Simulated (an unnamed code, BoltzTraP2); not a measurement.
## LaN: band edges, effective masses and transport

Aim: where do the bands of LaN have their extrema, how heavy are electrons and holes, and what Seebeck coefficient follows?

Main program and level: unnamed code; DFT LDA, scalar-relativistic, plane waves, PAW.

This is a report of a sequence of runs, with most program output left out.

### 1. Starting point

Symmetry: P6_3mc, No. 186, hexagonal system. Conventional cell: a = 4.136 Å, b = 4.136 Å, c = 5.923 Å, α = 90.00°, β = 90.00°, γ = 120.00°. La has 4 N at 2.44 to 2.46 Å nearest. Nearest to N lie 4 La at 2.44 to 2.46 Å. Farther neighbours and most contacts between anions are not listed.

### 2. A first look on a coarse mesh

A cheap first run: it tells metal from semiconductor and sets the mesh and the occupations of what follows.

Input file input.yaml:

```yaml
crystal:
  lattice:
    - [4.136223, 0.0, 0.0]
    - [-2.068111, 3.582074, 0.0]
    - [0.0, 0.0, 5.922593]
  atoms:
    - { symbol: La, position: [0.333333, 0.666667, 0.997548] }
    - { symbol: La, position: [0.666667, 0.333333, 0.497548] }
    - { symbol: "N", position: [0.333333, 0.666667, 0.412452] }
    - { symbol: "N", position: [0.666667, 0.333333, 0.912452] }
kpoints:
  mp_grid: { grid: [6, 6, 4] }
hamiltonian:
  xc: lda
scf:
  occupations: { method: gaussian, width: 0.1 }
output:
  forces: true
  stress: true
  eigenvalues: true
```

On the command line:

```sh
$ dft run input.yaml --threads 2 --pin off --max-ram 5120MiB --backend cpu --events-out ev --progress --plain --runs-dir out
```

Run time: 1.4 s. Hardware: 2 threads of Intel Xeon 6975P-C (Granite Rapids), shared host; peak memory 0.37 GiB.

This step gave:

```yaml
free_energy: -12905.3131 eV
pressure: -4.583 GPa
energy_per_atom: -3226.3283 eV
volume_per_atom: 21.94 Å³
vbm_k: 0.3333, 0.3333, 0
cbm_k: 0, 0, 0
gap_on_the_ground_state_mesh: 0.9782 eV
direct_gap_on_the_ground_state_mesh: 1.471 eV
```

The cell starts stretched (-4.6 GPa), and the mesh shows a gap of 0.98 eV.

### 3. Relaxation

Band edges move by tens of meV for each per cent of volume, so cell and ions are relaxed before anything is read from the bands.

input.yaml, the sections that differ from step 2:

```yaml
kpoints:
  mp_grid: { grid: [9, 9, 6] }
scf:
  occupations: { method: gaussian, width: 0.02 }
relax:
  adjacent_minimum: "off"
  f_tol: 0.005
  max_steps: 80
  cell: { stress_tol: 0.05 }
# crystal, hamiltonian, output: as in step 2
```

It took 24 s on 2 threads; peak memory 0.45 GiB; 46 s of CPU time.

The steps of the relaxation:

| step | energy less that of the first step (eV) | largest force component (eV/Å) | pressure (GPa) | volume (Å³) |
| --- | --- | --- | --- | --- |
| 1 | 0.0000 | 0.0409 | -4.59 | 87.75 |
| 2 | 0.0588 | 0.1688 | 8.41 | 78.05 |
| 3 | -0.0665 | 0.0157 | -0.45 | 84.00 |
| 4 | -0.0681 | 0.0142 | -0.25 | 83.72 |
| 5 | -0.0690 | 0.0072 | 0.00 | 83.45 |
| 6 | -0.0690 | 0.0002 | 0.00 | 83.43 |
| 7* | -0.0634 | 0.0000 | -0.10 | 83.43 |
| 8 | -0.0637 | 0.0006 | 0.00 | 83.31 |
| 9* | -0.0635 | 0.0007 | 0.00 | 83.31 |

Relaxation steps marked * repeat the geometry before them on a plane-wave basis chosen anew for their cell, so energy and pressure can jump there. Relaxation step 2 was tried and not accepted.

The run keeps the 12 symmetry operations that it works with, so distortions that break them were not tested.

| conventional cell, symmetrised | before | after | change |
| --- | --- | --- | --- |
| a (Å) | 4.136 | 4.101 | -0.9 % |
| b (Å) | 4.136 | 4.101 | -0.9 % |
| c (Å) | 5.923 | 5.720 | -3.4 % |
| volume (Å³/atom) | 21.94 | 20.83 | -5.1 % |

The atoms that moved most (Å, as changes of fractional coordinates times the final cell):

| atom | dx | dy | dz | length |
| --- | --- | --- | --- | --- |
| N3 | 0.000 | 0.000 | 0.028 | 0.028 |
| La1 | 0.000 | 0.000 | -0.028 | 0.028 |
| La2 | 0.000 | 0.000 | -0.028 | 0.028 |
| N4 | 0.000 | 0.000 | 0.028 | 0.028 |

The relaxed structure:

```cif
data_structure
_symmetry_space_group_name_H-M 'P 1'
_symmetry_Int_Tables_number 1
_cell_length_a 4.1009
_cell_length_b 4.1009
_cell_length_c 5.7200
_cell_angle_alpha 90.000
_cell_angle_beta 90.000
_cell_angle_gamma 120.000
_cell_volume 83.31
loop_
_atom_site_label
_atom_site_type_symbol
_atom_site_fract_x
_atom_site_fract_y
_atom_site_fract_z
_atom_site_occupancy
La1 La 0.33333 0.66667 0.99273 1
La2 La 0.66667 0.33333 0.49273 1
N3 N 0.33333 0.66667 0.41727 1
N4 N 0.66667 0.33333 0.91727 1
```

This step gave:

| Item | Value |
| --- | --- |
| free energy | -12905.3774 eV |
| pressure | 7.46e-4 GPa |
| energy per atom | -3226.3443 eV |
| volume per atom | 20.83 Å³ |
| gap on the ground-state mesh | 0.9263 eV |
| direct gap on the ground-state mesh | 1.269 eV |

The relaxation ends with a largest force component of 6.8e-4 eV/Å and a pressure of 0.00 GPa.

### 4. Tighter thresholds

The runs that follow take small differences, which need a base closer to rest than an ordinary relaxation gives.

Input file input.yaml:

```yaml
crystal:
  lattice:
    - [4.1008591589, -2.862e-07, 0.0]
    - [-2.0504293316, 3.5514483521, 0.0]
    - [0.0, 0.0, 5.7199832041]
  atoms:
    - { symbol: La, position: [0.3333333333, 0.6666666667, 0.9927336535] }
    - { symbol: La, position: [0.6666666667, 0.3333333333, 0.4927336535] }
    - { symbol: "N", position: [0.3333333333, 0.6666666667, 0.4172663465] }
    - { symbol: "N", position: [0.6666666667, 0.3333333333, 0.9172663465] }
kpoints:
  mp_grid: { grid: [9, 9, 6] }
hamiltonian:
  xc: lda
scf:
  occupations: { method: fixed }
output:
  forces: true
  stress: true
  eigenvalues: true
relax:
  adjacent_minimum: "off"
  f_tol: 0.001
  max_steps: 60
  cell: { stress_tol: 0.01 }
```

Elapsed: 4.8 s, on 2 threads; peak memory 0.43 GiB.

Little changed from the start: no atom moved by 0.005 Å and no cell edge by 0.1 %.

Numbers from this step:

- pressure: 7.42e-4 GPa

### 5. Band mesh and path

A mesh of 18×18×10 points at fixed density shows where the extrema lie and feeds the interpolation.

input.yaml, the sections that differ from step 4:

```yaml
kpoints:
  mp_grid: { grid: [9, 9, 6] }
  band_path:
    path:
      - [[0.0, 0.0, 0.0], [0.5, 0.0, 0.0], [0.33333333, 0.33333333, 0.0], [0.0, 0.0, 0.0], [0.0, 0.0, 0.5], [0.5, 0.0, 0.5], [0.33333333, 0.33333333, 0.5], [0.0, 0.0, 0.5]]
      - [[0.5, 0.0, 0.5], [0.5, 0.0, 0.0]]
      - [[0.33333333, 0.33333333, 0.5], [0.33333333, 0.33333333, 0.0]]
    npoints: 8
scf:
  occupations: { method: gaussian, width: 0.01 }
  n_extra_bands: 10
output:
  eigenvalues: true
  boltztrap: { nscf_kmesh: [18, 18, 10] }
checkpoint:
  read: start.run
  write: ck
  compress: false
  write_wavefunctions: false
  write_every: 100000
# crystal, hamiltonian: as in step 4
# relax: removed
```

Run time: 10 s. Hardware: 2 threads; peak memory 0.53 GiB; 20 s of CPU time.

Electronic bands along the path, in eV, zero at the Fermi level of the run; v1 is the highest filled band, c1 the lowest empty one:

| point | v4 | v3 | v2 | v1 | c1 | c2 | c3 | c4 |
| --- | --- | --- | --- | --- | --- | --- | --- | --- |
| Γ | -2.40 | -2.40 | -2.08 | -0.90 | 0.46 | 2.05 | 2.05 | 2.62 |
| halfway | -2.37 | -1.94 | -1.70 | -1.19 | 1.13 | 1.74 | 1.79 | 2.40 |
| M | -2.01 | -1.47 | -1.29 | -0.87 | 0.93 | 1.64 | 1.99 | 2.58 |
| halfway | -2.13 | -1.59 | -1.52 | -0.60 | 1.15 | 1.22 | 2.22 | 2.76 |
| K | -2.17 | -1.72 | -1.72 | -0.46 | 0.81 | 1.37 | 2.60 | 2.60 |
| halfway | -2.29 | -2.03 | -1.41 | -1.24 | 1.18 | 1.48 | 1.96 | 2.66 |
| Γ | -2.40 | -2.40 | -2.08 | -0.90 | 0.46 | 2.05 | 2.05 | 2.62 |
| halfway | -2.59 | -2.57 | -2.57 | -1.65 | 0.95 | 2.29 | 2.33 | 2.33 |
| A | -2.87 | -2.87 | -2.63 | -2.63 | 1.65 | 1.65 | 2.73 | 2.73 |
| halfway | -2.40 | -2.40 | -2.21 | -2.21 | 2.02 | 2.02 | 2.70 | 2.70 |
| L | -1.87 | -1.87 | -1.46 | -1.46 | 1.73 | 1.73 | 2.74 | 2.74 |
| halfway | -2.06 | -2.06 | -1.34 | -1.34 | 1.49 | 1.49 | 2.75 | 2.75 |
| H | -2.15 | -2.15 | -1.30 | -1.30 | 1.25 | 1.25 | 2.75 | 2.75 |
| halfway | -2.46 | -2.46 | -1.96 | -1.96 | 1.99 | 1.99 | 2.67 | 2.67 |
| A | -2.87 | -2.87 | -2.63 | -2.63 | 1.65 | 1.65 | 2.73 | 2.73 |
| jump to L | -1.87 | -1.87 | -1.46 | -1.46 | 1.73 | 1.73 | 2.74 | 2.74 |
| halfway | -1.85 | -1.78 | -1.63 | -1.05 | 1.32 | 1.70 | 2.26 | 2.83 |
| M | -2.01 | -1.47 | -1.29 | -0.87 | 0.93 | 1.64 | 1.99 | 2.58 |
| jump to H | -2.15 | -2.15 | -1.30 | -1.30 | 1.25 | 1.25 | 2.75 | 2.75 |
| halfway | -2.06 | -2.06 | -1.95 | -0.70 | 0.93 | 1.41 | 2.73 | 2.93 |
| K | -2.17 | -1.72 | -1.72 | -0.46 | 0.81 | 1.37 | 2.60 | 2.60 |

The path shows an indirect gap of 0.93 eV (valence top at K, conduction bottom at Γ). The least direct gap is 1.27 eV.

### 6. Search between mesh points

An extremum need not lie on a mesh point. Small steps around each candidate give slope and curvature, and a Newton step moves towards the true extremum.

input.yaml, the sections that differ from step 5:

```yaml
kpoints:
  mp_grid: { grid: [9, 9, 6] }
output:
  eigenvalues: true
  eigenstates:
    kpoints:
      - [0.0, 0.388888889, 0.0]
      - [0.032075015, 0.372851383, 0.0]
      - [-2.0e-09, 0.416666668, 0.0]
      - [0.0, 0.388888889, 0.044739051]
      - [0.022680459, 0.397190516, 0.0]
      - [0.022680462, 0.357906804, 0.0]
      - [0.022680461, 0.37754866, 0.031635286]
      - [0.022680461, 0.37754866, -0.031635286]
      - [-2.0e-09, 0.408530745, 0.031635286]
      - [-2.0e-09, 0.408530745, -0.031635286]
      - [-0.032075015, 0.404926394, 0.0]
      - [2.0e-09, 0.36111111, 0.0]
      - [0.0, 0.388888889, -0.044739051]
      - [-0.022680459, 0.380587262, 0.0]
      - [-0.022680462, 0.419870974, 0.0]
      - [-0.022680461, 0.400229118, -0.031635286]
      - [-0.022680461, 0.400229118, 0.031635286]
      - [2.0e-09, 0.369247033, -0.031635286]
      - [2.0e-09, 0.369247033, 0.031635286]
# crystal, hamiltonian, scf, checkpoint: as in step 5
```

Run time: 2.5 s. Hardware: 2 threads; peak memory 0.43 GiB.

### 7. Locating the extrema

input.yaml, the sections that differ from step 6:

```yaml
output:
  eigenvalues: true
  eigenstates:
    kpoints:
      - [0.0, 0.398247337, 0.0]
      - [0.010691672, 0.392901502, 0.0]
      - [-1.0e-09, 0.407506596, 0.0]
      - [0.0, 0.398247337, 0.014913017]
      - [0.007560153, 0.401014546, 0.0]
      - [0.007560154, 0.387919975, 0.0]
      - [0.007560154, 0.39446726, 0.010545095]
      - [0.007560154, 0.39446726, -0.010545095]
      - [-1.0e-09, 0.404794622, 0.010545095]
      - [-1.0e-09, 0.404794622, -0.010545095]
      - [-0.010691672, 0.403593172, 0.0]
      - [1.0e-09, 0.388988077, 0.0]
      - [0.0, 0.398247337, -0.014913017]
      - [-0.007560153, 0.395480128, 0.0]
      - [-0.007560154, 0.408574698, 0.0]
      - [-0.007560154, 0.402027413, -0.010545095]
      - [-0.007560154, 0.402027413, 0.010545095]
      - [1.0e-09, 0.391700051, -0.010545095]
      - [1.0e-09, 0.391700051, 0.010545095]
# crystal, kpoints, hamiltonian, scf, checkpoint: as in step 6
```

Elapsed: 2.7 s, on 2 threads; peak memory 0.42 GiB; 5.1 s of CPU time.

### 8. Curvature at the band edges

The curvature is taken from levels at small steps around each extremum, in 13 directions and at two step lengths.

input.yaml, the sections that differ from step 7:

```yaml
output:
  eigenvalues: true
  eigenstates:
    kpoints:
      - [0.0, 0.0, 0.0]
      - [0.005221376, -0.002610688, 0.0]
      - [0.0, 0.004521844, 0.0]
      - [0.0, 0.0, 0.007282909]
      - [0.00369207, 0.001351392, 0.0]
      - [0.003692071, -0.005043462, 0.0]
      - [0.00369207, -0.001846035, 0.005149794]
      - [0.00369207, -0.001846035, -0.005149794]
      [... 257 more points cut here ...]
# crystal, kpoints, hamiltonian, scf, checkpoint: as in step 7
```

Run time: 10 s. Hardware: 2 threads; peak memory 0.58 GiB.

This step gave:

```yaml
gap: 0.9263 eV
least_direct_gap_at_the_extrema: 1.269 eV
```

Principal masses from central differences at 0.008 and 0.03 1/Å; none where several bands meet, where no mass tensor could be fitted or where the gap at the point is too small for a parabola. Band extrema:

| band | point | k1 | k2 | k3 | valleys in the zone | degeneracy | E - E_VBM (eV) | direct gap there (eV) | m1 (m_e) | m2 (m_e) | m3 (m_e) | DOS mass of one valley (m_e) | conductivity mass (m_e) | non-parabolicity (1/eV) |
| --- | --- | --- | --- | --- | --- | --- | --- | --- | --- | --- | --- | --- | --- | --- |
| conduction | Γ | 0 | 0 | 0 | 1 | 1 | 0.9263 | 1.367 | 0.391 | 0.443 | 0.443 | 0.425 | 0.424 | - |
| conduction | K | 0.3333 | 0.3333 | 0 | 2 | 1 | 1.269 | 1.269 | 0.466 | 0.47 | 2.55 | 0.824 | 0.643 | - |
| conduction | (0,0.4,0) | 0 | 0.3983 | 0 | 6 | 1 | 1.325 | 1.914 | 0.546 | 0.816 | 1.25 | 0.822 | 0.777 | - |
| valence | K | 0.3333 | 0.3333 | 0 | 2 | 1 | 0 | 1.269 | 1.21 | 3.47 | 3.5 | 2.45 | 2.15 | - |
| valence | Γ | 0 | 0 | 0 | 1 | 1 | -0.4408 | 1.367 | 0.273 | 1.73 | 1.74 | 0.937 | 0.623 | - |

Cartesian directions of the cell. Directional masses, by row:

| band | point | branch from the edge | offset from the edge (eV) | m along 100 (m_e) | m along 010 (m_e) | m along 001 (m_e) | m along 110 (m_e) | m along 101 (m_e) | m along 011 (m_e) | m along 111 (m_e) |
| --- | --- | --- | --- | --- | --- | --- | --- | --- | --- | --- |
| conduction | Γ | 1 | 0 | 0.443 | 0.443 | 0.391 | 0.443 | 0.416 | 0.416 | 0.424 |
| conduction | K | 1 | 0 | 0.463 | 0.469 | 2.32 | 0.463 | 0.794 | 0.795 | 0.651 |
| conduction | (0,0.4,0) | 1 | 0 | 1.24 | 0.818 | 0.545 | 0.984 | 0.761 | 0.654 | 0.777 |
| valence | K | 1 | 0 | 3.48 | 3.46 | 1.21 | 3.48 | 1.8 | 1.8 | 2.15 |
| valence | Γ | 1 | 0 | 1.95 | 1.93 | 0.284 | 1.93 | 0.467 | 0.467 | 0.596 |

The refined gap is 0.926 eV, within a few meV of the value on the ground-state mesh. Spin–orbit coupling is left out, and with these heavy atoms it can move the edges and change the masses.

(Part 1 of 2 ends here.)

[Launcher and loader lines and one remark on files are left out of these logs.]

[Logs are printed without paths, hosts, clocks, repeated set-up lines and the standing remarks that a program may print on its own settings, such as how far it seeks lower states.]

[Hosts, paths, dates, database ids (printed as entryN), source tags and the programs' standing remarks are cut or masked in the printed files.]
